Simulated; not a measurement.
# Angle-resolved view of monolayer ZrBr, part 3 of 4

Wanted: the bands by layer, the work function or ionisation potential, and valence spectra of monolayer ZrBr.

DFT, r2SCAN, plane-wave PAW, default files, scalar-relativistic (the session's first sound run).

So far, work function, upper face (eV): step 3 (relaxation) 4.13.

## Step 4: Layer-resolved bands, DOS and potential (continued)

Shapes are the site's partial DOS without matrix elements, which overweights lines from ligand s bands. Table of intensity by emission energy less the core level's binding energy, zero at the Fermi level; read off at these points; values in % of the unpolarised maximum:

| emission energy less the core level's binding energy (eV) | Br K-beta valence | Br K-beta valence, E along x | Br K-beta valence, E along y | Br K-beta valence, E along z | Br L3-N1 | Zr L-beta2 |
| --- | --- | --- | --- | --- | --- | --- |
| -29.0 | 0.895 | 0.819 | 0.819 | 1.05 | 1.11 | 1.01 |
| -28.0 | 0.953 | 0.880 | 0.880 | 1.10 | 1.26 | 1.07 |
| -27.0 | 0.882 | 0.833 | 0.833 | 0.980 | 1.28 | 0.771 |
| -26.0 | 0.823 | 0.793 | 0.793 | 0.883 | 1.45 | 0.562 |
| -25.0 | 0.820 | 0.802 | 0.802 | 0.857 | 1.77 | 0.487 |
| -24.0 | 0.860 | 0.849 | 0.849 | 0.883 | 2.28 | 0.482 |
| -23.0 | 0.931 | 0.924 | 0.924 | 0.944 | 3.09 | 0.521 |
| -22.0 | 1.03 | 1.03 | 1.03 | 1.03 | 4.43 | 0.606 |
| -21.0 | 1.16 | 1.16 | 1.16 | 1.15 | 6.90 | 0.761 |
| -20.0 | 1.33 | 1.35 | 1.35 | 1.31 | 12.1 | 1.06 |
| -19.0 | 1.57 | 1.60 | 1.60 | 1.51 | 25.8 | 1.72 |
| -18.0 | 1.88 | 1.94 | 1.94 | 1.77 | 64.2 | 3.20 |
| -17.0 | 2.21 | 2.27 | 2.27 | 2.09 | 99.5 | 4.54 |
| -16.0 | 2.51 | 2.55 | 2.55 | 2.44 | 55.1 | 3.27 |
| -15.0 | 2.92 | 2.93 | 2.93 | 2.90 | 22.0 | 2.00 |
| -14.0 | 3.54 | 3.54 | 3.54 | 3.56 | 10.8 | 1.56 |
| -13.0 | 4.46 | 4.45 | 4.45 | 4.50 | 6.33 | 1.51 |
| -12.0 | 5.84 | 5.82 | 5.82 | 5.89 | 4.17 | 1.67 |
| -11.0 | 8.01 | 7.99 | 7.99 | 8.05 | 2.98 | 2.02 |
| -10.0 | 11.7 | 11.7 | 11.7 | 11.6 | 2.28 | 2.64 |
| -9.0 | 18.5 | 18.6 | 18.6 | 18.2 | 1.89 | 3.82 |
| -8.0 | 32.5 | 33.0 | 33.0 | 31.6 | 1.81 | 6.45 |
| -7.0 | 59.3 | 58.7 | 58.7 | 60.4 | 2.46 | 12.9 |
| -6.0 | 89.9 | 82.2 | 82.2 | 105 | 4.43 | 22.6 |
| -5.4 | 99.3 | 89.4 | 89.4 | 119 | 5.16 | 27.0 |
| -5.2 | 100.0 | 91.0 | 91.0 | 118 | 5.03 | 27.9 |
| -5.0 | 99.4 | 92.3 | 92.3 | 114 | 4.70 | 28.3 |
| -4.6 | 95.1 | 93.5 | 93.5 | 98.2 | 3.70 | 28.6 |
| -4.0 | 83.1 | 89.3 | 89.3 | 70.8 | 2.37 | 29.1 |
| -3.0 | 56.5 | 63.8 | 63.8 | 41.8 | 1.49 | 37.2 |
| -2.0 | 35.5 | 38.0 | 38.0 | 30.6 | 1.48 | 75.0 |
| -1.0 | 22.9 | 23.1 | 23.1 | 22.3 | 1.31 | 97.7 |
| 0.0 | 14.3 | 14.3 | 14.3 | 14.2 | 0.831 | 54.5 |
| 1.0 | 9.19 | 9.26 | 9.26 | 9.01 | 0.513 | 21.1 |

Recipe: projected DOS times atomic cross section and asymmetry factor (unpolarised light, 54.7° from the beam), occupied states only, Fermi edge at 20 K, a Lorentzian width of 0.2 eV growing by 0.05 eV per eV of binding energy, and a resolution of 0.3 eV. Each atom is damped by exp[−depth/(λ cos θ)], θ = 75° from the normal, λ from the universal curve. Curves are cut 10 eV under the photon energy, above any shell that the free atom's threshold puts out of reach, or at the lower edge of the window: 30 eV at 40.8 eV, 30 eV at 1486.7 eV and 30 eV at 9251.7 eV. A star in tables and legends marks shells that hold the states left over by the projection (0.8 % of the filled ones), a stand-in for orbitals that the files don't project on. Matrix elements of the solid and inelastic losses aren't modelled, nor non-dipole terms, which matter above 3 keV.

Share of each shell in the spectrum's area (%), by photon energy:

| shell | 40.8 eV | 1486.7 eV | 9251.7 eV |
| --- | --- | --- | --- |
| Br 4s | 4.1 | 12.1 | 25.5 |
| Br 4p | 39.2 | 24.3 | 16.6 |
| Zr 5s | 0.2 | 0.7 | 1.9 |
| Zr 4p | 38.6 | 54.9 | 54.7 |
| Zr 4d | 18.0 | 7.9 | 1.2 |

Cross sections used, in Mb an electron:

| shell | 40.8 eV | 1486.7 eV | 9251.7 eV |
| --- | --- | --- | --- |
| Br 4s | 0.062 | 0.0013 | 2.9e-5 |
| Br 4p | 0.20 | 8.7e-4 | 6.5e-6 |
| Zr 5s | 0.038 | 2.2e-4 | 5.6e-6 |
| Zr 4p | 1.0 | 0.0024 | 2.3e-5 |
| Zr 4d | 0.79 | 5.6e-4 | 8.7e-7 |

Regions along c: top from 12.3 to 17.8 Å, middle from 9.1 to 12.3 Å.

States with weight above 0.08 nearest the zero at K of the zone, within the window kept, -6.9 to 3.1 eV (levels that the program groups as degenerate share a row):

| E (eV) | weight, total | weight, top | weight, middle |
| --- | --- | --- | --- |
| -6.08 | 1.00 | 0.47 | 0.05 |
| -6.02 | 1.00 | 0.48 | 0.04 |
| -5.81 | 2.00 | 0.96 | 0.07 |
| -5.06 | 2.00 | 0.90 | 0.20 |
| -1.58 | 1.00 | 0.07 | 0.86 |
| -0.89 | 2.00 | 0.20 | 1.59 |
| 0.89 | 1.00 | 0.23 | 0.54 |
| 0.95 | 1.00 | 0.17 | 0.65 |

States with weight above 0.08 nearest the zero at Γ of the zone, within the window kept, -6.9 to 3.1 eV (levels that the program groups as degenerate share a row):

| E (eV) | weight, total | weight, top | weight, middle |
| --- | --- | --- | --- |
| -6.49 | 1.00 | 0.36 | 0.28 |
| -6.07 | 1.00 | 0.42 | 0.15 |
| -3.20 | 2.00 | 0.92 | 0.16 |
| -3.14 | 2.00 | 0.94 | 0.11 |
| -2.58 | 1.00 | 0.17 | 0.65 |
| -1.71 | 1.00 | 0.18 | 0.64 |
| 0.59 | 2.00 | 0.27 | 1.44 |
| 0.86 | 1.00 | 0.19 | 0.61 |
| 1.01 | 2.00 | 0.26 | 1.47 |
| 2.85 | 2.00 | 0.41 | 1.17 |

States with weight above 0.08 nearest the zero at M of the zone, within the window kept, -6.9 to 3.1 eV (levels that the program groups as degenerate share a row):

| E (eV) | weight, total | weight, top | weight, middle |
| --- | --- | --- | --- |
| -6.77 | 1.00 | 0.48 | 0.03 |
| -5.27 | 1.00 | 0.43 | 0.14 |
| -5.18 | 1.00 | 0.44 | 0.12 |
| -4.05 | 1.00 | 0.47 | 0.05 |
| -3.98 | 1.00 | 0.48 | 0.03 |
| -1.73 | 1.00 | 0.16 | 0.67 |
| -1.47 | 1.00 | 0.15 | 0.70 |
| -1.39 | 1.00 | 0.08 | 0.84 |
| 0.75 | 1.00 | 0.17 | 0.66 |
| 1.39 | 1.00 | 0.17 | 0.65 |

The largest force component on a free atom is 0.030 eV/Å, so the atoms are at rest for these settings too. At the Fermi level the DOS is 2.33 states/eV a cell, and on the broadened curves Zr 4d holds 90 % of the total there.

## Step 5: With PBEsol

This step: DFT, PBEsol, plane-wave PAW, default files, scalar-relativistic.

The run is repeated with PBEsol on the same cell, to see how much the levels hang on the functional.

Contents of input.yaml:

```yaml
crystal:
  lattice:
    - [3.4543871541, 0.0, 0.0]
    - [-1.727193577, 2.9915870299, 0.0]
    - [0.0, 0.0, 21.341300547]
  atoms:
    - { symbol: Br, position: [0.3333333333, 0.6666666667, 0.6482356806] }
    - { symbol: Zr, position: [0.6666666667, 0.3333333333, 0.5576611219] }
    - { symbol: Zr, position: [0.3333333333, 0.6666666667, 0.4423388781] }
    - { symbol: Br, position: [0.6666666667, 0.3333333333, 0.3517643194] }
kpoints:
  mp_grid: { grid: [12, 12, 1] }
scf:
  occupations: { method: fermi_dirac, width: 0.05 }
  n_extra_bands: 8
hamiltonian:
  xc: pbesol
  pseudopotentials: { kind: paw }
output:
  forces: true
  write_potential: true
  volumetric_format: []
  eigenstates:
    kpoints:
      - [0.33333333, 0.33333333, 0.0]
      - [0.31666667, 0.31666667, 0.0]
      - [0.3, 0.3, 0.0]
      - [0.28333333, 0.28333333, 0.0]
      - [0.26666667, 0.26666667, 0.0]
      - [0.25, 0.25, 0.0]
      # [... 40 more points ...]
      - [0.36666667, 0.26666667, 0.0]
      - [0.35, 0.3, 0.0]
    e_range: [-8.0, 4.0]
    unfold:
      supercell_matrix: [[1, 0, 0], [0, 1, 0], [0, 0, 1]]
      layers:
        axis: 3
        edges: [0.164001, 0.425716, 0.574284, 0.574753, 0.835999]
```

Run with:

```sh
$ dft run input.yaml --threads 2 --pin off --max-ram 4096MiB --backend cpu --events-out ev --progress --plain --runs-dir out
```

Numbers of over 12 decimals in the logs are rounded to 6 here.

The program printed:

```text
[...]
Crystal: 4 atoms, lattice volume = 220.543 Å³
Basis set: ecut = 420 eV, 4271 PW (Γ), exchange–correlation on 48×48×288 points (8 copies of the dense FFT grid, shifted against one another)
Bands: 27, of which v1, the nominal top of the filled ones, is band 19 counted from 1 (18 counted from 0)
Symmetry: 12 space group operations
[...]
k-points: 19 of 144
[...]
SCF iter   1: F=—  HF=-13734.143087 eV  |F-HF|=—  |Δ(HF+E_count)|=         —  Δρ=2.81e-3  dr2=7.45e-2  ethr=1.77e-3  ⟨swp⟩=6.9  Hψ=2792  notcnv=0  defer=9
[...]
SCF iter   7: F=-13734.139141 eV  HF=-13734.139141 eV  |F-HF|=4.32e-8  |Δ(HF+E_count)|=   5.17e-7  Δρ=3.39e-6  dr2=1.91e-8  ethr=2.63e-10  ⟨swp⟩=17.4  Hψ=4378  notcnv=0
SCF 1 converged in 7 iterations: F = -13734.139141 eV  dr2 = 1.91e-8
[...]
WARN: The input density's exchange-correlation potential varies sharply where the density is thin. Do not read a vacuum level from v_tot or v_xc, or from such a field of the output density. On a cell that repeats whose density bears no net charge and no dipole along the vacuum's axis use v_es (v_loc + v_h of the components); under efield.dipole_correction with no amplitude use v_es + v_field, which holds any external [...]
SCF converged after 7 iterations
Free energy (F): -13734.139141 eV
[...]
Internal energy: -13734.117460 eV  (E = F + TS)
E sigma→0 (E₀):  -13734.128300 eV
Entropy (-TS):   -0.021682 eV (-5.420 meV/atom)
Fermi energy:    2.186726 eV
[...]
--- Forces (eV/Å), atoms counted from 1 ---
  atom   1  Br    -0.00000000     0.00000000    -0.25858210
  atom   2  Zr    -0.00000000     0.00000000     0.14710596
  atom   3  Zr     0.00000000    -0.00000000    -0.14710596
  atom   4  Br     0.00000000    -0.00000000     0.25858210
  max |Σ_I F_I| component: 4.63e-18 eV/Å
--- Band table (eV; the first three rows and the last of 19) ---
  k-point 0: bands = [... 15 lower, -0.6096, -0.0839, 0.6287, 2.7604, 2.7604, 2.9552, 3.1591, 3.1591, ... 4 higher]
  k-point 1: bands = [... 15 lower, -0.6737, 0.0634, 0.7103, 2.5935, 2.7193, 2.7941, 3.2841, 3.3069, ... 4 higher]
  k-point 2: bands = [... 15 lower, -0.8488, 0.1670, 0.9181, 2.2279, 2.3418, 2.9451, 3.5071, 3.6279, ... 4 higher]
  k-point 18: bands = [... 15 lower, -2.4939, 0.8202, 1.4635, 1.4635, 3.0108, 3.0916, 5.2319, 5.2718, ... 4 higher]
```

It took 9.1 s on 2 threads of Arm Neoverse V1, shared host; peak memory 0.48 GiB.

Numbers from this step:

| Quantity | Value |
| --- | --- |
| free energy | -13734.1391 eV |
| energy at zero smearing | -13734.1283 eV |
| smearing term TS | 0.02168 eV |
| Fermi energy | 2.187 eV |
| work function, upper face | 4.133 eV |
| work function, lower face | 4.133 eV |

A(k,E), total over k along the path and E. Zero: Fermi level.

Ten even steps from '0' (0.05 eV⁻¹) to '9' (4.84 eV⁻¹), each cell a mean:
```
874112445678987654335533345678
113542234444334444575100001111
000124542110001124521000000000
000001135542223553222222221000
554333333358996433211222345555
112321123676667631122211111111
000113455310001245310000000000
544444321000000001332100001245
333332232210001123323344566543
222332211233333211134555442222
000001222333333332221100000000
000000000125753210000000000000
000000014679898654311000000000
000001452441013412355555310000
000135213300000241001112352000
555752143000000024111222347755
367556851000000014765544443663
952246445432223344552100000149
345531001233333210024411123553
000000000000000000000245543100
000000000000000000000000000000
000000000000000000000000000000
```
Columns: k along the path (Å⁻¹) from 0 to 2.87; rows upwards: E (eV) from -7.7 to 3.07.

Peaks of A(k,E) at the labelled points: for each region the eleven nearest the zero at most, each over 6 % of that point's highest, and the highest may be left out; weight and spread sum the levels within three half widths or 0.3 eV, so near peaks share levels. Peaks of the spectral function, the first 40 of 70 rows:

| point | weight on | E (eV) | A (1/eV) | weight near the peak | rms spread of levels (eV) |
| --- | --- | --- | --- | --- | --- |
| K | total | -5.66 | 5.552 | 4 | 0.119 |
| K | total | -5.5 | 5.764 | 4 | 0.119 |
| K | total | -4.68 | 4.498 | 2 | 0 |
| K | total | -1.36 | 2.392 | 1 | 0 |
| K | total | -0.72 | 4.419 | 2 | 0 |
| K | total | 0.86 | 4.056 | 2 | 0.04 |
| K | total | 3.1 | 8.484 | 5 | 0.08 |
| K | top | -5.66 | 2.644 | 1.912 | 0.119 |
| K | top | -5.5 | 2.752 | 1.912 | 0.119 |
| K | top | -4.68 | 2.012 | 0.893 | 0 |
| K | top | -1.36 | 0.189 | 0.071 | 0 |
| K | top | -0.72 | 0.46 | 0.205 | 0 |
| K | top | 0.86 | 0.833 | 0.412 | 0.04 |
| K | top | 3.1 | 1.696 | 0.991 | 0.081 |
| K | middle | -4.68 | 0.468 | 0.21 | 0 |
| K | middle | -1.36 | 2.005 | 0.854 | 0 |
| K | middle | -0.72 | 3.484 | 1.584 | 0 |
| K | middle | 0.86 | 2.368 | 1.166 | 0.04 |
| K | middle | 3.12 | 5.073 | 2.996 | 0.079 |
| Γ | total | -6.1 | 2.414 | 2 | 0.201 |
| Γ | total | -5.7 | 2.419 | 2 | 0.201 |
| Γ | total | -2.84 | 8.203 | 4 | 0.036 |
| Γ | total | -2.28 | 2.831 | 1 | 0 |
| Γ | total | -1.56 | 2.388 | 1 | 0 |
| Γ | total | 0.6 | 5.722 | 5 | 0.178 |
| Γ | total | 0.94 | 5.666 | 5 | 0.178 |
| Γ | total | 2.68 | 5.072 | 4 | 0.165 |
| Γ | total | 2.98 | 5.037 | 4 | 0.165 |
| Γ | top | -6.1 | 0.876 | 0.776 | 0.201 |
| Γ | top | -5.7 | 0.996 | 0.776 | 0.201 |
| Γ | top | -2.84 | 3.726 | 1.844 | 0.036 |
| Γ | top | -2.3 | 0.686 | 0.181 | 0 |
| Γ | top | -1.56 | 0.479 | 0.188 | 0 |
| Γ | top | 0.76 | 0.871 | 0.755 | 0.171 |
| Γ | top | 0.94 | 0.849 | 0.755 | 0.171 |
| Γ | top | 2.68 | 1.091 | 0.935 | 0.164 |
| Γ | top | 3 | 1.267 | 0.935 | 0.164 |
| Γ | middle | -6.1 | 0.655 | 0.442 | 0.193 |
| Γ | middle | -5.72 | 0.421 | 0.442 | 0.193 |
| Γ | middle | -2.84 | 0.744 | 0.309 | 0.036 |

The planar mean, electrostatic potential oscillates, so the rows of the table below give means over windows of 1 Å about each position, cut where the curve ends. Its maxima inside the range that stand out by 2 % of the span (Å: eV): 8.4: -3.23, 10.7: 0.102, 12.9: -3.23. Its minima: 7.6: -12.9, 9.5: -15.6, 11.9: -15.6, 13.8: -12.9.

From the Fermi level. Planar mean, electrostatic potential against z; means over each step:

| z (Å) | planar mean, electrostatic potential (eV) |
| --- | --- |
| 0 | 4.13 |
| 1 | 4.13 |
| 2 | 4.13 |
| 3 | 4.13 |
| 4 | 4.13 |
| 5 | 4.10 |
| 6 | 3.48 |
| 7 | -5.89 |
| 8 | -7.99 |
| 9 | -10.6 |
| 10 | -7.85 |
| 11 | -3.29 |
| 12 | -13.3 |
| 13 | -5.81 |
| 14 | -10.0 |
| 15 | 2.14 |
| 16 | 4.05 |
| 17 | 4.13 |
| 18 | 4.13 |
| 19 | 4.13 |
| 20 | 4.13 |
| 21 | 4.13 |

Levels are drawn here with a half width of 0.15 eV, so heights of A(k,E) don't compare between steps with other widths.

The two runs compared:

| quantity | this run | base run | difference |
| --- | --- | --- | --- |
| work function, upper face (eV) | 4.1329 | 4.1343 | -0.00140 |
| work function, lower face (eV) | 4.1329 | 4.1343 | -0.00140 |

## Step 6: Constant-energy maps

This step: DFT, r2SCAN, plane-wave PAW, default files, scalar-relativistic.

Analysers record intensity over the zone at fixed energy, so the same weights are taken on a square grid of wave vectors.

input.yaml, the sections that differ from step 5:

```yaml
hamiltonian:
  xc: r2scan
  pseudopotentials: { kind: paw }
output:
  forces: true
  write_potential: true
  volumetric_format: []
  eigenstates:
    kpoints:
      - [0.2841828, -0.2620073, 0.0]
      - [0.3438342, -0.291833, 0.0]
      - [0.4034857, -0.3216587, 0.0]
      - [0.4631371, -0.3514844, 0.0]
      - [-0.4772115, -0.3813101, 0.0]
      - [-0.41756, -0.4111359, 0.0]
      # [... 163 more points ...]
      - [-0.0596514, 0.0298257, 0.0]
      - [0.0, 0.0, 0.0]
    e_range: [-3.0, 1.5]
    unfold:
      supercell_matrix: [[1, 0, 0], [0, 1, 0], [0, 0, 1]]
      layers:
        axis: 3
        edges: [0.164001, 0.425716, 0.574284, 0.574753, 0.835999]
# crystal, kpoints, scf: as in step 5
```

The program printed:

```text
[...]
Crystal: 4 atoms, lattice volume = 220.543 Å³
Basis set: ecut = 500 eV, 5657 PW (Γ), exchange–correlation on 108×108×640 points (64 copies of the dense FFT grid, shifted against one another)
Bands: 27, of which v1, the nominal top of the filled ones, is band 19 counted from 1 (18 counted from 0)
Symmetry: 12 space group operations
[...]
k-points: 19 of 144
[...]
SCF iter   1: F=—  HF=-13980.067248 eV  |F-HF|=—  |Δ(HF+E_count)|=         —  Δρ=5.56e-3  dr2=3.07e-1  dr2_τ=2.44e-2  ethr=1.77e-3  ⟨swp⟩=7.7  Hψ=2893  notcnv=0  defer=7
[...]
SCF iter   8: F=-13980.104051 eV  HF=-13980.104051 eV  |F-HF|=3.00e-8  |Δ(HF+E_count)|=   4.81e-7  Δρ=3.47e-6  dr2=2.62e-8  dr2_τ=1.39e-9  ethr=2.63e-10  ⟨swp⟩=18.3  Hψ=4482  notcnv=0
SCF 1 converged in 8 iterations: F = -13980.104051 eV  dr2 = 2.62e-8
[...]
SCF converged after 8 iterations
Free energy (F): -13980.104051 eV
[...]
Internal energy: -13980.083051 eV  (E = F + TS)
E sigma→0 (E₀):  -13980.093551 eV
Entropy (-TS):   -0.021000 eV (-5.250 meV/atom)
Fermi energy:    2.253338 eV
[...]
--- Forces (eV/Å), atoms counted from 1 ---
  atom   1  Br    -0.00000000     0.00000000     0.02956537
  atom   2  Zr    -0.00000000     0.00000000     0.02853455
  atom   3  Zr    -0.00000000    -0.00000000    -0.02853455
  atom   4  Br     0.00000000    -0.00000000    -0.02956537
  max |Σ_I F_I| component: 1.39e-17 eV/Å
--- Band table (eV; the first three rows and the last of 19) ---
  k-point 0: bands = [... 15 lower, -0.8852, -0.3256, 0.5466, 2.8432, 2.8432, 3.1121, 3.2593, 3.2593, ... 4 higher]
  k-point 1: bands = [... 15 lower, -0.9503, -0.1860, 0.6312, 2.6713, 2.8318, 2.8795, 3.3915, 3.4417, ... 4 higher]
  k-point 2: bands = [... 15 lower, -1.1272, -0.0753, 0.8473, 2.2751, 2.4318, 3.0348, 3.6717, 3.7547, ... 4 higher]
  k-point 18: bands = [... 15 lower, -2.8056, 0.6777, 1.3649, 1.3649, 3.1464, 3.1989, 5.5008, 5.5135, ... 4 higher]
```

Run time: 53 s. Hardware: 2 threads; peak memory 1.2 GiB.

This step gave:

```
free energy               : -13980.1041 eV
energy at zero smearing   : -13980.0936 eV
smearing term TS          : 0.02100 eV
Fermi energy              : 2.253 eV
work function, upper face : 4.134 eV
work function, lower face : 4.134 eV
```

A(k, E = +0.00 eV), top over kx and ky. Zero: Fermi level; centre [0, 0, 0]; axes [1, 0, 0], [0, 1, 0].

Values in eV⁻¹, 12 rows by 16 columns, each cell a mean:
```
0.404 0.134 0.028 0.022 0.025 0.031 0.029 0.025 0.025 0.029 0.031 0.025 0.022 0.028 0.134 0.404
0.474 0.269 0.042 0.026 0.024 0.023 0.020 0.018 0.018 0.020 0.023 0.024 0.026 0.042 0.269 0.474
0.308 0.076 0.024 0.020 0.026 0.050 0.065 0.046 0.046 0.065 0.050 0.026 0.020 0.024 0.076 0.308
0.083 0.025 0.018 0.020 0.041 0.273 0.398 0.396 0.396 0.398 0.273 0.041 0.020 0.018 0.025 0.083
0.035 0.021 0.019 0.032 0.135 0.487 0.503 0.376 0.376 0.503 0.487 0.135 0.032 0.019 0.021 0.035
0.025 0.023 0.030 0.132 0.420 0.512 0.231 0.060 0.060 0.231 0.512 0.420 0.132 0.030 0.023 0.025
0.025 0.023 0.030 0.132 0.420 0.512 0.231 0.060 0.060 0.231 0.512 0.420 0.132 0.030 0.023 0.025
0.035 0.021 0.019 0.032 0.135 0.487 0.503 0.376 0.376 0.503 0.487 0.135 0.032 0.019 0.021 0.035
0.083 0.025 0.018 0.020 0.041 0.273 0.398 0.396 0.396 0.398 0.273 0.041 0.020 0.018 0.025 0.083
0.308 0.076 0.024 0.020 0.026 0.050 0.065 0.046 0.046 0.065 0.050 0.026 0.020 0.024 0.076 0.308
0.474 0.269 0.042 0.026 0.024 0.023 0.020 0.018 0.018 0.020 0.023 0.024 0.026 0.042 0.269 0.474
0.404 0.134 0.028 0.022 0.025 0.031 0.029 0.025 0.025 0.029 0.031 0.025 0.022 0.028 0.134 0.404
```
Columns: kx (Å⁻¹) from -1.30 to 1.30; rows upwards: ky (Å⁻¹) from -1.30 to 1.30.

(Part 3 of 4 ends here.)

[Logs are printed without paths, hosts, clocks, repeated set-up lines and the standing remarks that a program may print on its own settings, such as how far it seeks lower states.]

[Hosts, paths, dates, database ids (printed as entryN), source tags and the programs' standing remarks are cut or masked in the printed files.]

[Maps of the electrostatic potential energy from the program leave out the sawtooth potential of an applied field or a dipole correction, so their vacuum need not be flat; work functions include it.]
